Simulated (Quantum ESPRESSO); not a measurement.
## EuBPd3 with and without spin polarisation

Wanted: the size of the moments of EuBPd3 in the parallel state.

Method: PBE with U = 6 eV on Eu f (atomic projectors); plane waves with SSSP 1.3 efficiency PBE potentials, no spin-orbit coupling, in Quantum ESPRESSO 7.5.

## Step 1: The starting structure

Symmetry: Pm-3m, No. 221, cubic system. Conventional cell: a = 4.196 Å, b = 4.196 Å, c = 4.196 Å, α = 90.00°, β = 90.00°, γ = 90.00°. Eu has 12 Pd at 2.97 Å and 8 B at 3.63 Å nearest. Nearest to B lie 6 Pd at 2.10 Å and 8 Eu at 3.63 Å. Nearest to Pd lie 2 B at 2.10 Å and 8 Pd at 2.97 Å and 4 Eu at 2.97 Å. Farther neighbours are not listed.

As a file:

```cif
data_structure
_symmetry_space_group_name_H-M 'Pm-3m'
_symmetry_Int_Tables_number 221
_cell_length_a 4.1960
_cell_length_b 4.1960
_cell_length_c 4.1960
_cell_angle_alpha 90.000
_cell_angle_beta 90.000
_cell_angle_gamma 90.000
_cell_volume 73.88
loop_
_atom_site_label
_atom_site_type_symbol
_atom_site_symmetry_multiplicity
_atom_site_Wyckoff_symbol
_atom_site_fract_x
_atom_site_fract_y
_atom_site_fract_z
_atom_site_occupancy
Eu1 Eu 1 a 0.00000 0.00000 0.00000 1
B1 B 1 b 0.50000 0.50000 0.50000 1
Pd1 Pd 3 c 0.00000 0.50000 0.50000 1
```

The cell comes from the Crystallography Open Database.

## Step 2: Run 1, typed as ferro +

The signs are those of the starting moments on the seeded atoms, the atoms that are given a moment.

File pw.in:

```
&CONTROL
  calculation = 'scf'
  prefix = 'pwscf'
  outdir = './tmp'
  pseudo_dir = './pseudo'
  disk_io = 'nowf'
  tprnfor = .true.
  tstress = .true.
/
&SYSTEM
  ibrav = 0
  nat = 5
  ntyp = 3
  ecutwfc = 60
  ecutrho = 400
  nbnd = 51
  occupations = 'smearing'
  smearing = 'fd'
  degauss = 0.00734986
  nspin = 2
  starting_magnetization(1) = 0.4118
  starting_magnetization(2) = 0
  starting_magnetization(3) = 0
/
&ELECTRONS
  conv_thr = 1d-08
  electron_maxstep = 150
  mixing_beta = 0.3
/
ATOMIC_SPECIES
Eu    151.9640 Eu.paw.z_17.atompaw.wentzcovitch.v1.2.upf
B      10.8100 b_pbe_v1.4.uspp.F.UPF
Pd    106.4200 Pd_ONCV_PBE-1.0.oncvpsp.upf
CELL_PARAMETERS angstrom
   4.1960000000    0.0000000000    0.0000000000
   0.0000000000    4.1960000000    0.0000000000
   0.0000000000    0.0000000000    4.1960000000
ATOMIC_POSITIONS crystal
Eu      0.0000000000    0.0000000000    0.0000000000
B       0.5000000000    0.5000000000    0.5000000000
Pd      0.0000000000    0.5000000000    0.5000000000
Pd      0.5000000000    0.0000000000    0.5000000000
Pd      0.5000000000    0.5000000000    0.0000000000
K_POINTS automatic
6 6 6 0 0 0
HUBBARD {atomic}
U Eu-4f 6.0000
```

The run is started by

```bash
$ OMP_NUM_THREADS=1 mpirun -n 4 pw.x -nk 4 -in pw.in > pw.out
```

What it wrote:

```text
Program PWSCF v.7.5 starts

     file Eu.paw.z_17.atompaw.wentzcovitch.v1.2.upf: wavefunction(s)  6S 0P 5D 0D 4F 0F renormalized
     Message from routine setup:
     using ibrav=0 with symmetry is DISCOURAGED, use correct ibrav instead

     K-points division:     npool     =       4
     Subspace diagonalization in iterative solution of the eigenvalue problem:

     G-vector sticks info
     --------------------
     sticks:   dense  smooth     PW     G-vecs:    dense   smooth      PW
     Sum        2009    1201    357                67451    31439    5041

     Using Slab Decomposition

     bravais-lattice index     =            0
     lattice parameter (alat)  =       7.9293  a.u.
     unit-cell volume          =     498.5435 (a.u.)^3
     number of atoms/cell      =            5
     number of atomic types    =            3
     number of electrons       =        74.00
     number of Kohn-Sham states=           51
     kinetic-energy cutoff     =      60.0000  Ry
     charge density cutoff     =     400.0000  Ry
     scf convergence threshold =      1.0E-08
     mixing beta               =       0.3000
     number of iterations used =            8  plain     mixing
     Exchange-correlation= PBE
                           (   1   4   3   4   0   0   0)
     Hubbard projectors: atomic
     Hubbard parameters of DFT+U (Dudarev formulation) in eV:
     U(Eu-4f) =  6.0000

     Internal variables: lda_plus_u =T, lda_plus_u_kind = 0

     Internal variables: orbital_resolved =F, hub_pot_fix =F, apply_U = F

     celldm(1)=   7.929291  celldm(2)=   0.000000  celldm(3)=   0.000000
     celldm(4)=   0.000000  celldm(5)=   0.000000  celldm(6)=   0.000000

     crystal axes: (cart. coord. in units of alat)
               a(1) = (   1.000000   0.000000   0.000000 )
               a(2) = (   0.000000   1.000000   0.000000 )
               a(3) = (   0.000000   0.000000   1.000000 )

     reciprocal axes: (cart. coord. in units 2 pi/alat)
               b(1) = (  1.000000  0.000000  0.000000 )
               b(2) = (  0.000000  1.000000  0.000000 )
               b(3) = (  0.000000  0.000000  1.000000 )

     PseudoPot. # 1 for Eu read from file:
     Eu.paw.z_17.atompaw.wentzcovitch.v1.2.upf
     Pseudo is Projector augmented-wave + core cor, Zval = 17.0
     Generated using ATOMPAW code
     Shape of augmentation charge: BESSEL
     Using radial grid of 1109 points,  8 beta functions with:
                l(1) =   0
                l(2) =   0
                l(3) =   1
                l(4) =   1
                l(5) =   2
                l(6) =   2
                l(7) =   3
                l(8) =   3
     Q(r) pseudized with 0 coefficients

     PseudoPot. # 2 for B  read from file:
     b_pbe_v1.4.uspp.F.UPF
     Pseudo is Ultrasoft + core correction, Zval =  3.0
     Generated by new atomic code, or converted to UPF format
     Using radial grid of  781 points,  4 beta functions with:
                l(1) =   0
                l(2) =   0
                l(3) =   1
                l(4) =   1
     Q(r) pseudized with  8 coefficients,  rinner =    1.100   1.100   1.100

     PseudoPot. # 3 for Pd read from file:
     Pd_ONCV_PBE-1.0.oncvpsp.upf
     Pseudo is Norm-conserving, Zval = 18.0
     Generated using ONCVPSP code by D. R. Hamann
     Using radial grid of 1410 points,  6 beta functions with:
                l(1) =   0
                l(2) =   0
                l(3) =   1
                l(4) =   1
                l(5) =   2
                l(6) =   2

     atomic species   valence    mass     pseudopotential
     Eu               17.00   151.96400     Eu( 1.00)
     B                 3.00    10.81000     B ( 1.00)
     Pd               18.00   106.42000     Pd( 1.00)

     Starting magnetic structure
     atomic species   magnetization
     Eu              0.412
     B               0.000
     Pd              0.000

     48 Sym. Ops., with inversion, found

   Cartesian axes

     site n.     atom                  positions (alat units)
         1        Eu     tau(   1) = (   0.0000000   0.0000000   0.0000000  )
         2        B      tau(   2) = (   0.5000000   0.5000000   0.5000000  )
         3        Pd     tau(   3) = (   0.0000000   0.5000000   0.5000000  )
         4        Pd     tau(   4) = (   0.5000000   0.0000000   0.5000000  )
         5        Pd     tau(   5) = (   0.5000000   0.5000000   0.0000000  )

     number of k points=    20  Fermi-Dirac smearing, width (Ry)=  0.0073
                       cart. coord. in units 2pi/alat
        k(    1) = (   0.0000000   0.0000000   0.0000000), wk =   0.0046296
        k(    2) = (   0.0000000   0.0000000   0.1666667), wk =   0.0277778
        k(    3) = (   0.0000000   0.0000000   0.3333333), wk =   0.0277778
        k(    4) = (   0.0000000   0.0000000  -0.5000000), wk =   0.0138889
        k(    5) = (   0.0000000   0.1666667   0.1666667), wk =   0.0555556
        [... 15 further k-points ...]

     Dense  grid:    67451 G-vectors     FFT dimensions: (  54,  54,  54)

     Smooth grid:    31439 G-vectors     FFT dimensions: (  40,  40,  40)

     Generating pointlists ...
     new r_m :   0.2917 (alat units)  2.3128 (a.u.) for type    1
     new r_m :   0.2063 (alat units)  1.6354 (a.u.) for type    2
     new r_m :   0.2063 (alat units)  1.6354 (a.u.) for type    3

     Initial potential from superposition of free atoms

     starting charge      73.9939, renormalised to      74.0000

     STARTING HUBBARD OCCUPATIONS:

     =================== HUBBARD OCCUPATIONS ===================
     ------------------------ ATOM    1 ------------------------
     Tr[ns(  1)] (up, down, total) =   6.00000  0.00000  6.00000
     Atomic magnetic moment for atom   1 =   6.00000
     [... lines left out ...]
     Number of occupied Hubbard levels =    6.0000

     Atomic wfc used for Hubbard projectors are NOT orthogonalized

     Starting wfcs are   66 randomized atomic wfcs
     Checking if some PAW data can be deallocated...

     Self-consistent Calculation

     iteration #  1     ecut=    60.00 Ry     beta= 0.30
     Davidson diagonalization with overlap
     ethr =  1.00E-02,  avg # of iterations =  4.3

     =================== HUBBARD OCCUPATIONS ===================
     ------------------------ ATOM    1 ------------------------
     Tr[ns(  1)] (up, down, total) =   6.99489  0.02747  7.02236
     Atomic magnetic moment for atom   1 =   6.96743
     [... lines left out ...]
     Number of occupied Hubbard levels =    7.0224

     Threshold (ethr) on eigenvalues was too large:
     Diagonalizing with lowered threshold

     Davidson diagonalization with overlap
     ethr =  7.11E-04,  avg # of iterations =  2.2

     total energy              =   -1408.51341626 Ry
     estimated scf accuracy    <       0.50959364 Ry

     total magnetization       =     7.41 Bohr mag/cell
     absolute magnetization    =     7.51 Bohr mag/cell

     iteration #  2     ecut=    60.00 Ry     beta= 0.30
     Davidson diagonalization with overlap
     ethr =  6.89E-04,  avg # of iterations =  2.6

     total energy              =   -1408.61709114 Ry
     estimated scf accuracy    <       0.10824897 Ry

     total magnetization       =     7.30 Bohr mag/cell
     absolute magnetization    =     7.40 Bohr mag/cell

     iteration #  3     ecut=    60.00 Ry     beta= 0.30
     Davidson diagonalization with overlap
     ethr =  1.46E-04,  avg # of iterations =  4.3

     total energy              =   -1408.64193363 Ry
     estimated scf accuracy    <       0.03005518 Ry

     total magnetization       =     7.10 Bohr mag/cell
     absolute magnetization    =     7.20 Bohr mag/cell

     [... further iterations left out ...]

     iteration #  9     ecut=    60.00 Ry     beta= 0.30
     Davidson diagonalization with overlap
     ethr =  2.02E-09,  avg # of iterations =  4.8

     total energy              =   -1408.65551252 Ry
     estimated scf accuracy    <       0.00001841 Ry

     total magnetization       =     7.05 Bohr mag/cell
     absolute magnetization    =     7.12 Bohr mag/cell

     iteration # 10     ecut=    60.00 Ry     beta= 0.30
     Davidson diagonalization with overlap
     ethr =  2.02E-09,  avg # of iterations =  3.2

     total energy              =   -1408.65551781 Ry
     estimated scf accuracy    <       0.00000059 Ry

     total magnetization       =     7.04 Bohr mag/cell
     absolute magnetization    =     7.12 Bohr mag/cell

     iteration # 11     ecut=    60.00 Ry     beta= 0.30
     Davidson diagonalization with overlap
     ethr =  8.01E-10,  avg # of iterations =  2.3

     total energy              =   -1408.65551724 Ry
     estimated scf accuracy    <       0.00000179 Ry

     total magnetization       =     7.04 Bohr mag/cell
     absolute magnetization    =     7.12 Bohr mag/cell

     iteration # 12     ecut=    60.00 Ry     beta= 0.30
     Davidson diagonalization with overlap
     ethr =  8.01E-10,  avg # of iterations =  2.6

     Magnetic moment per site  (integrated on atomic sphere of radius R)
     atom   1 (R=0.292)  charge= 14.8550  magn=  6.8236
     atom   2 (R=0.206)  charge=  2.0769  magn= -0.0007
     atom   3 (R=0.206)  charge= 14.3976  magn= -0.0081
     atom   4 (R=0.206)  charge= 14.3976  magn= -0.0081
     atom   5 (R=0.206)  charge= 14.3976  magn= -0.0081

     End of self-consistent calculation

     =================== HUBBARD OCCUPATIONS ===================
     ------------------------ ATOM    1 ------------------------
     Tr[ns(  1)] (up, down, total) =   6.89242  0.02447  6.91689
     Atomic magnetic moment for atom   1 =   6.86796
     [... lines left out ...]
     Number of occupied Hubbard levels =    6.9169

     [... lines left out ...]
     the Fermi energy is    19.2751 ev

!    total energy              =   -1408.65551759 Ry
     estimated scf accuracy    <          7.0E-09 Ry
     smearing contrib. (-TS)   =      -0.00875798 Ry
     internal energy E=F+TS    =   -1408.64675961 Ry

     The total energy is F=E-TS. E is the sum of the following terms:
     one-electron contribution =    -315.02719797 Ry
     hartree contribution      =     208.82219131 Ry
     xc contribution           =     -99.27719039 Ry
     ewald contribution        =    -746.36923516 Ry
     Hubbard energy            =       0.02863666 Ry
     one-center paw contrib.   =    -456.82396405 Ry

     total magnetization       =     7.04 Bohr mag/cell
     absolute magnetization    =     7.12 Bohr mag/cell

     convergence has been achieved in  12 iterations

     Forces acting on atoms (cartesian axes, Ry/au):

     atom    1 type  1   force =     0.00000000    0.00000000    0.00000000
     atom    2 type  2   force =     0.00000000    0.00000000    0.00000000
     atom    3 type  3   force =     0.00000000    0.00000000    0.00000000
     atom    4 type  3   force =     0.00000000    0.00000000    0.00000000
     atom    5 type  3   force =     0.00000000    0.00000000    0.00000000

     Total force =     0.000000     Total SCF correction =     0.000000

     Computing stress (Cartesian axis) and pressure

          total   stress  (Ry/bohr**3)                   (kbar)     P=      201.32
   0.00136852   0.00000000   0.00000000          201.32        0.00        0.00
   0.00000000   0.00136852   0.00000000            0.00      201.32        0.00
   0.00000000   0.00000000   0.00136852            0.00        0.00      201.32

=------------------------------------------------------------------------------=
   JOB DONE.
=------------------------------------------------------------------------------=
```

Wall time 80 s (4 MPI ranks of AMD EPYC 7R43, shared host); peak memory 1.2 GiB; 5.3 min of CPU time.

Spin moment in the atom's sphere by atom:

```csv
atom,spin moment in the atom's sphere (μB)
Eu1,6.82
B2,0.00
Pd3,-0.01
Pd4,-0.01
Pd5,-0.01
```

Numbers from this step:

* smearing term TS: 0.1192 eV
* pressure: 20.13 GPa
* magnetization: 7.042 μB
* absolute magnetization: 7.122 μB
* final state: ferromagnetic

(Part 1 of 2 ends here.)

[Logs and program files are shortened in this print: banners, set-up blocks, solver, clock and traceback lines can be left out without a mark of their own.]

[Logs are printed without paths, hosts, clocks, repeated set-up lines and the standing remarks that a program may print on its own settings, such as how far it seeks lower states.]

[Hosts, paths, dates, database ids (printed as entryN), source tags and the programs' standing remarks are cut or masked in the printed files.]

[Where a cell is said to come from a database of computed structures, the database is the Materials Project.]
